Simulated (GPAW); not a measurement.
# Na2S (Fm-3m): one start, several treatments of the self-energy

Aim: compare treatments of exchange, screening and correlation for the gap of Na2S (Fm-3m).

Method: PBE and many-body steps on it, plane waves, in GPAW 26.7.0.

The database entry behind the starting cell differs from later determinations by our own check (about 0.15 % long), so it need not match the best structure at ambient conditions.

## (1) Set-up

It takes space group Fm-3m (No. 225, cubic). Conventional cell: a = 6.547 Å, b = 6.547 Å, c = 6.547 Å, α = 90.00°, β = 90.00°, γ = 90.00°. Na has 4 S at 2.83 Å nearest. Nearest to S lie 8 Na at 2.83 Å. Farther neighbours and most contacts between anions are not listed.

As a file:

```xyz
3
Lattice="0.0000 3.2735 3.2735 3.2735 0.0000 3.2735 3.2735 3.2735 0.0000" Properties=species:S:1:pos:R:3 pbc="T T T"
Na    1.6367    1.6367    1.6367
Na    4.9102    4.9102    4.9102
S     0.0000    0.0000    0.0000
```

The cell and positions come from the Crystallography Open Database and are kept as given unless a step says otherwise.

## (2) Empty states on the mesh, 4×4×4 mesh, 123 bands

This step: GPAW 26.7.0; DFT, PBE, plane waves, PAW.

The sums over transitions need many empty states on a uniform mesh; this step solves for them.

Contents of run.py:

```python
import json
import numpy as np
from gpaw.mpi import world
from gpaw import GPAW

calc = GPAW('gs.gpw').fixed_density(kpts={'size': (4, 4, 4), 'gamma': True},
    parallel={'domain': 1, 'band': 1},
    txt='nscf.txt')
calc.diagonalize_full_hamiltonian(nbands=123)
calc.write('full.gpw', mode='all')
res = {}
kpts = calc.get_ibz_k_points()
res['kpts'] = kpts
res['eigenvalues'] = [calc.get_eigenvalues(kpt=k) for k in range(len(kpts))]
res['n_electrons'] = calc.get_number_of_electrons()

if world.rank == 0:
    with open('result.json', 'w') as f:
        json.dump(res, f, default=lambda x: x.tolist())
```

Command:

```sh
$ mpirun -n 4 gpaw python run.py
```

Numbers of over 12 decimals in the logs are rounded to 6 here.

The log of the run:

```text
Diagonalizing LCAO Hamiltonian
Converting LCAO to pw mode
convergence criteria:
- Maximum integral of absolute [eigenst]ate change: 4e-08 eV^2 / valence electron
maximum number of iterations: 100

SCF iterations
|iter     |     time |      energy | eigst |  dens |
|iter:   1|  |             | +0.62 |       |
|iter:   2|  |             | -0.82 |       |
|iter:   3|  |             | -2.28 |       |
|iter:   4|  |             | -3.50 |       |
|iter:   5|  |             | -4.91 |       |
|iter:   6|  |             | -5.98 |       |
|iter:   7|  |             | -7.23 |       |
|iter:   8|  |             | -7.90c|       |
SCF steps: 8
  __  _  _
 | _ |_)|_||  |
 |__||  | ||/\| - 26.7.0

Input parameters:
  mode=PW(ecut=450.000000),
  convergence={'density': 1e-06, 'bands': -3},
  gpts=array([24, 24, 24]),
  kpts=MonkhorstPack(size=(4, 4, 4), gamma=True),
  maxiter=100,
  nbands=17,
  occupations=Occupations(name='fermi-dirac', width=0.001, fixmagmom=False),
  parallel={'domain': 1, 'band': 1},
  xc=XC(name='PBE')
Matrix size: 1491x1491
# Writing to full.gpw (mode='all')
  [... matrices ...]

timing:  # [seconds]
  Total: 6.976  # ━━━━━━━━━━━━━━━━━━━━━━━━━━━━━━━━━━━━━━━━━━━━━━━━━━━━━━━━━━━
```

Run time: 10 s. Hardware: 4 MPI ranks of Arm Neoverse V2, shared host; peak memory 1.4 GiB.

Numbers from this step:

- gap: 2.490 eV
- k of the valence top: 0, 0, 0
- k of the conduction bottom: 0, 0, 0
- least direct gap: 2.490 eV
- k points computed: 8
- lowest point of the top converged band, above the valence top: 73.5549 eV

On this mesh the gap is 2.490 eV.

## (3) G0W0, Godby-Needs plasmon pole

G0W0 replaces the xc potential by the self-energy, built once from these orbitals. Only a window of levels is corrected, while the sums run over the empty bands that the input names.

This step: G0W0 with a vertex from the rALDA kernel on PBE, plane waves, PAW.

Contents of run.py:

```python
import json
import numpy as np
from gpaw.mpi import world
from gpaw.response.g0w0 import G0W0

gw = G0W0('full.gpw',
    filename='gw',
    kpts=[0],
    bands=(8, 12),
    ecut=80,
    nbands=113,
    integrate_gamma='WS',
    ppa=True,
    xc='rALDA',
    fxc_mode=None,
    fxc_modes=['GWP', 'GWS', 'GWG'],
    do_GW_too=True)
gw.calculate()
res = {mode: {k: v for k, v in r.items() if k != 'sigma_eskwn'}
       for mode, r in gw.all_results.items()}

if world.rank == 0:
    with open('result.json', 'w') as f:
        json.dump(res, f, default=lambda x: x.tolist())
```

Command:

```sh
$ mpirun -n 4 gpaw python run.py
```

The log of the run:

```text
Using integrator: PointIntegrator
FrequencyGridDescriptor(from 0.000+0.000j to 0.000+27.211j eV, 2 points)
Nonperiodic BCs:  [False False False]
Using integrator: PointIntegrator
FrequencyGridDescriptor(from 0.000+0.000j to 0.000+27.211j eV, 2 points)
Nonperiodic BCs:  [False False False]
  ___  _ _ _
 |   || | | |
 | | || | | |
 |__ ||_____|
 |___|

BZ k-points: Symmetries present (total): 48

  [... matrices ...]
64 k-points: 4 x 4 x 4 Monkhorst-Pack grid + [1/8,1/8,1/8]
8 k-points in the irreducible part of the Brillouin zone
       k-points in crystal coordinates                weights
   0:     0.00000000    0.00000000    0.00000000          1/64
   1:     0.25000000    0.25000000    0.00000000          6/64
   2:     0.25000000    0.25000000    0.25000000          8/64
   3:     0.50000000    0.25000000   -0.25000000          6/64
   4:     0.50000000    0.25000000    0.25000000         12/64
   5:     0.50000000    0.50000000    0.00000000          3/64
   6:     0.50000000    0.50000000    0.25000000         24/64
   7:     0.50000000    0.50000000    0.50000000          4/64

Distributing spins, k-points and bands (1 x 1 x 4) over 4 processes
Number of blocks: 1

Quasi particle states:
k-points (IBZ indices): [0]
Band range: (8, 12)
  [... matrices ...]
Computational parameters:
Plane wave cut-off: 80 eV
Number of bands: 113
Coulomb cutoff: None
Broadening: 0.1 eV

fxc modes: GW, GWG, GWP, GWS
Kernel: rALDA
Using Godby-Needs plasmon-pole approximation:
  Fitting energy: i*E0, E0 = 1.000 Hartree
Summing all q:

Calculating screened Coulomb potential
No Coulomb truncation
FrequencyGridDescriptor(from 0.000+0.000j to 0.000+27.211j eV, 2 points)
Removing empty qpoint cache files...

Calculating chi0 body with:
    Ground state adapter containing:
    Number of spins: 1
    Number of kpoints: 64
    Number of irreducible kpoints: 8
    Number of completely occupied states: 10
    Number of partially occupied states: 10
    Occupied states memory: 2.109375 M / cpu

    Linear response parametrization:
    q_c: [0.0, 0.0, 0.0]
    Number of frequency points: 2
    Planewave cutoff: 80.0
    Number of bands: 113
    Number of planewaves: 113
    Broadening (eta): 1e-06
    comm.size: 4
    kncomm.size: 4
    blockcomm.size: 1

    Memory estimate of potentially large arrays:
        chi0_wGG: 0.389679 M / cpu
Integrating chi0 body.

Symmetries of q_c:
    Direct symmetries (Uq -> q): 48
    Indirect symmetries (TUq -> q): 0
In total 48 allowed symmetries.

  [... matrices ...]
8 groups of equivalent kpoints. 87.5% reduction.

Integral kind: response function
Integrating chi0 head and wings.

Symmetries of q_c:
    Direct symmetries (Uq -> q): 48
    Indirect symmetries (TUq -> q): 0
In total 48 allowed symmetries.

  [... matrices ...]
8 groups of equivalent kpoints. 87.5% reduction.

Integral kind: response function wings
Calculating rALDA kernel at 80.0 eV cutoff
q point 0 complete
q point 1 complete
q point 2 complete
q point 3 complete
q point 4 complete
q point 5 complete
q point 6 complete
q point 7 complete

Calculating chi0 body with:
    Ground state adapter containing:
    Number of spins: 1
    Number of kpoints: 64
[... the further q-points ...]

Results:
f:      Occupation numbers
eps:     KS-eigenvalues [eV]
vxc:     KS vxc [eV]
exx:     Exact exchange [eV]
sigma:   Self-energies [eV]
dsigma:  Self-energy derivatives
Z:       Renormalization factors
qp:      QP-energies [eV]

k-point 0 (0): (0.000, 0.000, 0.000)                GWP
band       f     eps     vxc     exx   sigma  dsigma       Z      qp
                                                                  GWP
   8   1.000   0.267 -13.995 -17.273   1.886  -0.309   0.764  -0.796
   9   1.000   0.267 -13.995 -17.273   1.886  -0.309   0.764  -0.796
  10   0.000   2.757  -8.303  -4.961  -3.003  -0.218   0.821   3.036
  11   0.000   7.994  -9.177  -4.697  -3.646  -0.237   0.809   8.668
                                                                  GWS
   8   1.000   0.267 -13.995 -17.273   2.130  -0.258   0.795  -0.645
   9   1.000   0.267 -13.995 -17.273   2.130  -0.258   0.795  -0.645
[...]
GWG
[...]
GW
[...]
9   1.000   0.267 -13.995 -17.273   1.852  -0.286   0.778  -0.841
  10   0.000   2.757  -8.303  -4.961  -2.838  -0.200   0.834   3.177
  11   0.000   7.994  -9.177  -4.697  -3.424  -0.207   0.829   8.868
```

It took 78 s on 4 MPI ranks; peak memory 2.3 GiB; 5.2 min of CPU time.

This step gave:

- gap with the vertex in the polarisability: 3.832 eV
- gap with the vertex in the self-energy: 4.280 eV
- gap with the vertex in both: 4.118 eV
- G0W0 gap on the points computed: 4.019 eV
- least direct G0W0 gap on the computed points: 4.019 eV
- Z at the valence top: 0.7776
- Z at the conduction bottom: 0.8335
- starting gap on the mesh: 2.490 eV
- k of the valence top: 0, 0, 0
- k of the conduction bottom: 0, 0, 0

The gap on the mesh goes from 2.49 eV to 4.02 eV, a correction of +1.53 eV.

## (4) G0W0 with rALDA vertex

run.py, as its differences from that of step 3:

```diff
@@ -9,4 +9,4 @@
     bands=(8, 12),
-    ecut=80,
-    nbands=113,
+    ecut=48,
+    nbands=52,
     integrate_gamma='WS',
@@ -14,5 +14,3 @@
     xc='rALDA',
-    fxc_mode=None,
-    fxc_modes=['GWP', 'GWS', 'GWG'],
-    do_GW_too=True)
+    fxc_mode='GWG')
 gw.calculate()
```

Command:

```sh
$ mpirun -n 4 gpaw python run.py
```

The log of the run:

```text
Using integrator: PointIntegrator
FrequencyGridDescriptor(from 0.000+0.000j to 0.000+27.211j eV, 2 points)
Nonperiodic BCs:  [False False False]
Using integrator: PointIntegrator
FrequencyGridDescriptor(from 0.000+0.000j to 0.000+27.211j eV, 2 points)
Nonperiodic BCs:  [False False False]
  ___  _ _ _
 |   || | | |
 | | || | | |
 |__ ||_____|
 |___|

BZ k-points: Symmetries present (total): 48

  [... matrices ...]
64 k-points: 4 x 4 x 4 Monkhorst-Pack grid + [1/8,1/8,1/8]
8 k-points in the irreducible part of the Brillouin zone
       k-points in crystal coordinates                weights
   0:     0.00000000    0.00000000    0.00000000          1/64
   1:     0.25000000    0.25000000    0.00000000          6/64
   2:     0.25000000    0.25000000    0.25000000          8/64
[...]
6:     0.50000000    0.50000000    0.25000000         24/64
   7:     0.50000000    0.50000000    0.50000000          4/64

Distributing spins, k-points and bands (1 x 1 x 4) over 4 processes
Number of blocks: 1

Quasi particle states:
k-points (IBZ indices): [0]
Band range: (8, 12)
  [... matrices ...]
Computational parameters:
Plane wave cut-off: 48 eV
Number of bands: 52
Coulomb cutoff: None
Broadening: 0.1 eV

fxc modes: GWG
Kernel: rALDA
Using Godby-Needs plasmon-pole approximation:
  Fitting energy: i*E0, E0 = 1.000 Hartree
Summing all q:

Calculating screened Coulomb potential
No Coulomb truncation
FrequencyGridDescriptor(from 0.000+0.000j to 0.000+27.211j eV, 2 points)
Removing empty qpoint cache files...

Calculating chi0 body with:
    Ground state adapter containing:
    Number of spins: 1
    Number of kpoints: 64
    Number of irreducible kpoints: 8
    Number of completely occupied states: 10
    Number of partially occupied states: 10
    Occupied states memory: 2.109375 M / cpu

    Linear response parametrization:
    q_c: [0.0, 0.0, 0.0]
    Number of frequency points: 2
    Planewave cutoff: 48.0
    Number of bands: 52
    Number of planewaves: 59
    Broadening (eta): 1e-06
    comm.size: 4
    kncomm.size: 4
    blockcomm.size: 1

    Memory estimate of potentially large arrays:
        chi0_wGG: 0.106232 M / cpu
Integrating chi0 body.

Symmetries of q_c:
    Direct symmetries (Uq -> q): 48
    Indirect symmetries (TUq -> q): 0
In total 48 allowed symmetries.

  [... matrices ...]
8 groups of equivalent kpoints. 87.5% reduction.

Integral kind: response function
Integrating chi0 head and wings.

Symmetries of q_c:
    Direct symmetries (Uq -> q): 48
    Indirect symmetries (TUq -> q): 0
In total 48 allowed symmetries.

  [... matrices ...]
8 groups of equivalent kpoints. 87.5% reduction.

Integral kind: response function wings
Calculating rALDA kernel at 48.0 eV cutoff
q point 0 complete
q point 1 complete
q point 2 complete
[...]
q point 6 complete
q point 7 complete

Calculating chi0 body with:
    Ground state adapter containing:
    Number of spins: 1
    Number of kpoints: 64
[... the further q-points ...]

Results:
f:      Occupation numbers
eps:     KS-eigenvalues [eV]
vxc:     KS vxc [eV]
exx:     Exact exchange [eV]
sigma:   Self-energies [eV]
dsigma:  Self-energy derivatives
Z:       Renormalization factors
qp:      QP-energies [eV]

k-point 0 (0): (0.000, 0.000, 0.000)                GWG
band       f     eps     vxc     exx   sigma  dsigma       Z      qp
                                                                  GWG
   8   1.000   0.267 -13.995 -17.273   2.359  -0.272   0.786  -0.455
   9   1.000   0.267 -13.995 -17.273   2.359  -0.272   0.786  -0.455
  10   0.000   2.757  -8.303  -4.961  -2.354  -0.182   0.846   3.593
  11   0.000   7.994  -9.177  -4.697  -2.881  -0.201   0.832   9.325
```

It took 22 s on 4 MPI ranks; peak memory 1.6 GiB.

This step gave:

```yaml
quasiparticle_gap_on_the_points_computed: 4.048 eV
least_direct_quasiparticle_gap_on_the_computed_points: 4.048 eV
z_at_the_valence_top: 0.7863
z_at_the_conduction_bottom: 0.8457
starting_gap_on_the_mesh: 2.490 eV
k_of_the_valence_top: 0, 0, 0
k_of_the_conduction_bottom: 0, 0, 0
```

Against G0W0 in GPAW (4×4×4 mesh, 113 bands, screening to 80 eV, Godby-Needs plasmon pole), the gap moves by +0.030 eV.

## (5) The runs together

Times are wall times on 4 MPI ranks of Arm Neoverse V2, shared host, good to a factor of about two.

```
                           run   mesh  bands  screening cutoff (eV)  DFT gap (eV)  gap on the mesh (eV)  direct (eV)  time
G0W0, Godby-Needs plasmon pole  4×4×4    113                     80         2.490                 4.019        4.019  78 s
        G0W0 with rALDA vertex  4×4×4     52                     48         2.490                 4.048        4.048  22 s
```

## (6) What came out

```
G0W0, Godby-Needs plasmon pole : 4.019 eV
G0W0 with rALDA vertex         : 4.048 eV
known limits                   : not at the basis limit
```

**Reading.** G0W0 with rALDA vertex: +0.030 eV against G0W0, Godby-Needs plasmon pole, at other bands or cutoff, so not like for like. With the rALDA kernel as a vertex the gap is 3.83 eV (in the polarisability), 4.28 eV (in the self-energy) and 4.12 eV (in both), against 4.02 eV without. Bands and cutoff are finite, so the gap is not at the basis limit. The miss can reach some tenths of an eV and take either sign; the mesh is an error of its own. These stock PAW sets were not made for GW. In the G0W0 runs levels were corrected at 1 k point alone, so a gap called «on the mesh» is the least over those, and an edge elsewhere would be missed.

[Paths, hosts, dates, memory and timing lines, banners, echoed tables and standing remarks are left out of the program output.]

[Logs are printed without paths, hosts, clocks, repeated set-up lines and the standing remarks that a program may print on its own settings, such as how far it seeks lower states.]

[Runs of the session that timed out or met a known fault of the program may be left out.]

[Hosts, paths, dates, database ids (printed as entryN), source tags and the programs' standing remarks are cut or masked in the printed files.]
